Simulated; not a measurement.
**Preparing InP (F-43m) as a host crystal**

Aim: the runs on the perfect crystal InP (F-43m) that a defect calculation needs first.

Main program and level: unnamed code; plane-wave PAW DFT, LDA; relaxation of the host's cell and atoms, in the first sound run; inputs show where later runs differ.

Most raw output is cut from this account.

In doubt: the program warns that the response may not be converged on this k-mesh (step 3), which bears on dielectric and field responses.

## 1. Set-up

The structure is cubic, space group F-43m (No. 216). The conventional cell has a = 5.878 Å, b = 5.878 Å, c = 5.878 Å, α = 90.00°, β = 90.00°, γ = 90.00°. In has 4 P at 2.55 Å nearest. Nearest to P lie 4 In at 2.55 Å. Farther neighbours are not listed.

## 2. Host cell relaxation

Cell and atoms are relaxed together, until forces and stress fall under their thresholds.

The input, cell/input.yaml:

```yaml
crystal:
  lattice:
    - [0.0, 2.939005, 2.939005]
    - [2.939005, 0.0, 2.939005]
    - [2.939005, 2.939005, 0.0]
  atoms:
    - { symbol: In, position: [0.0, 0.0, 0.0] }
    - { symbol: P, position: [0.25, 0.25, 0.25] }
basis:
  ecutwfc: 420
  xc_grid: 2
hamiltonian:
  xc: lda
kpoints:
  mp_grid: { grid: [8, 8, 8] }
scf:
  occupations: { method: fixed }
  max_iter: 100
relax:
  f_tol: 0.005
  max_steps: 60
  cell: {}
output:
  forces: true
  stress: true
checkpoint:
  write: "../cell.run"
  compress: false
  write_wavefunctions: false
  write_every: 100000
```

On the command line:

```sh
> dft run input.yaml --threads 4 --pin off --max-ram 8478MiB --backend cpu --events-out ev --progress --plain --runs-dir out
```

It took 3.1 s on 4 threads of Arm Neoverse V2, shared host; peak memory 0.32 GiB.

Step by step:

| step | energy less that of the first step (eV) | largest force component (eV/Å) | pressure (GPa) | volume (Å³) |
| --- | --- | --- | --- | --- |
| 1 | 0.0000 | 0.0000 | -1.77 | 50.77 |
| 2 | -0.0076 | 0.0000 | 0.32 | 49.24 |
| 3 | -0.0077 | 0.0000 | -0.02 | 49.47 |
| 4* | -0.0075 | 0.0000 | -0.02 | 49.47 |

Relaxation steps marked * repeat the geometry before them on a plane-wave basis chosen anew for their cell, so energy and pressure can jump there.

Forces are held to the 24 operations that the run works with; a distortion that breaks them can't arise in this run.

```csv
"conventional cell, symmetrised",before,after,change
a (Å),5.878,5.827,-0.9 %
b (Å),5.878,5.827,-0.9 %
c (Å),5.878,5.827,-0.9 %
volume (Å³/atom),25.39,24.73,-2.6 %
```

Final coordinates:

```xyz
2
Lattice="0.0000 2.9136 2.9136 2.9136 0.0000 2.9136 2.9136 2.9136 0.0000" Properties=species:S:1:pos:R:3 pbc="T T T"
In    0.0000    0.0000    0.0000
P     1.4568    1.4568    1.4568
```

Numbers from this step:

- pressure: -0.01868 GPa

The relaxation ends with a pressure of -0.02 GPa.

## 3. Dielectric tensors of the host

The response to a uniform electric field gives the electronic dielectric tensor.

This step: plane-wave PAW DFPT, PBEsol; dielectric tensors, Born charges and zone-centre modes of the host.

The input, eps/input.yaml:

```yaml
crystal:
  lattice:
    - [0.0, 2.913578569, 2.913578569]
    - [2.913578569, 0.0, 2.913578569]
    - [2.913578569, 2.913578569, 0.0]
  atoms:
    - { symbol: In, position: [0.0, 0.0, 0.0] }
    - { symbol: P, position: [0.25, 0.25, 0.25] }
basis:
  ecutwfc: 420
hamiltonian:
  xc: pbesol
kpoints:
  mp_grid: { grid: [7, 7, 7] }
scf:
  occupations: { method: fixed }
  max_iter: 100
phonons:
  method: dfpt
  dielectric: true
  rigid_motions: translations
```

It took 20 s on 4 threads; peak memory 0.54 GiB.

Electronic dielectric tensor:

```
11.13  0.00  0.00
 0.00 11.13  0.00
 0.00  0.00 11.13
```

Static dielectric tensor:

```
13.79  0.00  0.00
 0.00 13.79  0.00
 0.00  0.00 13.79
```

The electronic dielectric tensor is isotropic, 11.13. The static dielectric tensor is isotropic, 13.79.

## 4. Primitive cell on a dense mesh

A dense mesh gives the host's converged energy, against which the supercell's sampling is tested.

This step: plane-wave PAW DFT, LDA; single point of the host's primitive cell on a dense mesh.

The input, dense/input.yaml:

```yaml
crystal:
  lattice:
    - [0.0, 2.913578569, 2.913578569]
    - [2.913578569, 0.0, 2.913578569]
    - [2.913578569, 2.913578569, 0.0]
  atoms:
    - { symbol: In, position: [0.0, 0.0, 0.0] }
    - { symbol: P, position: [0.25, 0.25, 0.25] }
basis:
  ecutwfc: 420
  xc_grid: 2
hamiltonian:
  xc: lda
kpoints:
  mp_grid: { grid: [8, 8, 8] }
scf:
  occupations: { method: fermi_dirac, width: 0.01 }
  max_iter: 80
```

The job ended after 0.89 s (4 threads; peak memory 0.28 GiB).

## 5. Self-consistent run

This step: plane-wave PAW DFT, LDA; single point of the defect-free supercell, a test of its k-points.

System of this step: InP (F-43m). The cell holds 64 atoms: 32 In and 32 P. Its edges and angles: a = 11.654 Å, b = 11.654 Å, c = 11.654 Å, α = 90.0°, β = 90.0°, γ = 90.0°.

The input, pristine.sampling/input.yaml:

```yaml
crystal:
  lattice:
    - [11.6543142761, 0.0, 0.0]
    - [0.0, 0.0, -11.6543142761]
    - [0.0, 11.6543142761, 0.0]
  atoms:
    - { symbol: In, position: [0.0, 0.0, 0.0] }
    - { symbol: In, position: [0.0, 0.25, 0.25] }
    - { symbol: In, position: [0.25, 0.0, 0.25] }
    - { symbol: In, position: [0.25, 0.25, 0.0] }
    - { symbol: P, position: [0.125, 0.125, 0.375] }
    - { symbol: P, position: [0.125, 0.375, 0.125] }
    - { symbol: P, position: [0.375, 0.125, 0.125] }
    - { symbol: P, position: [0.375, 0.375, 0.375] }
[... 52 atom lines left out ...]
    - { symbol: P, position: [0.625, 0.625, 0.875] }
    - { symbol: P, position: [0.625, 0.875, 0.625] }
    - { symbol: P, position: [0.875, 0.625, 0.625] }
    - { symbol: P, position: [0.875, 0.875, 0.875] }
basis:
  ecutwfc: 420
  xc_grid: 2
hamiltonian:
  xc: lda
kpoints:
  mp_grid: { grid: [1, 1, 1] }
scf:
  occupations: { method: fermi_dirac, width: 0.01 }
  max_iter: 80
```

Run time: 13 s. Hardware: 4 threads; peak memory 1.6 GiB.

Numbers from this step:

- energy over dense mesh: 0.06724 eV/atom

## 6. Summary of results

| Item | Value |
| --- | --- |
| primitive cell vectors, lengths | 4.120, 4.120, 4.120 Å |
| electronic dielectric constant | 11.13 |
| static dielectric constant | 13.79 |
| gap on the k-mesh of the response run (PBEsol) | 0.71 eV |
| energy an atom at the zone centre alone less that on the dense mesh | 0.067 eV |

**Reading.** Step 2: The cell shrank by 2.6 % in volume. The k-mesh can miss the band edges, so this gap is an upper bound at this level. All at zero temperature.

[Logs are printed without paths, hosts, clocks, repeated set-up lines and the standing remarks that a program may print on its own settings, such as how far it seeks lower states.]

[Hosts, paths, dates, database ids (printed as entryN), source tags and the programs' standing remarks are cut or masked in the printed files.]

[Runs of the host that timed out are not shown.]

[For some hosts the program warned that the k-mesh of the response run may be too coarse for force constants and the static dielectric constant; such warnings are not always shown.]
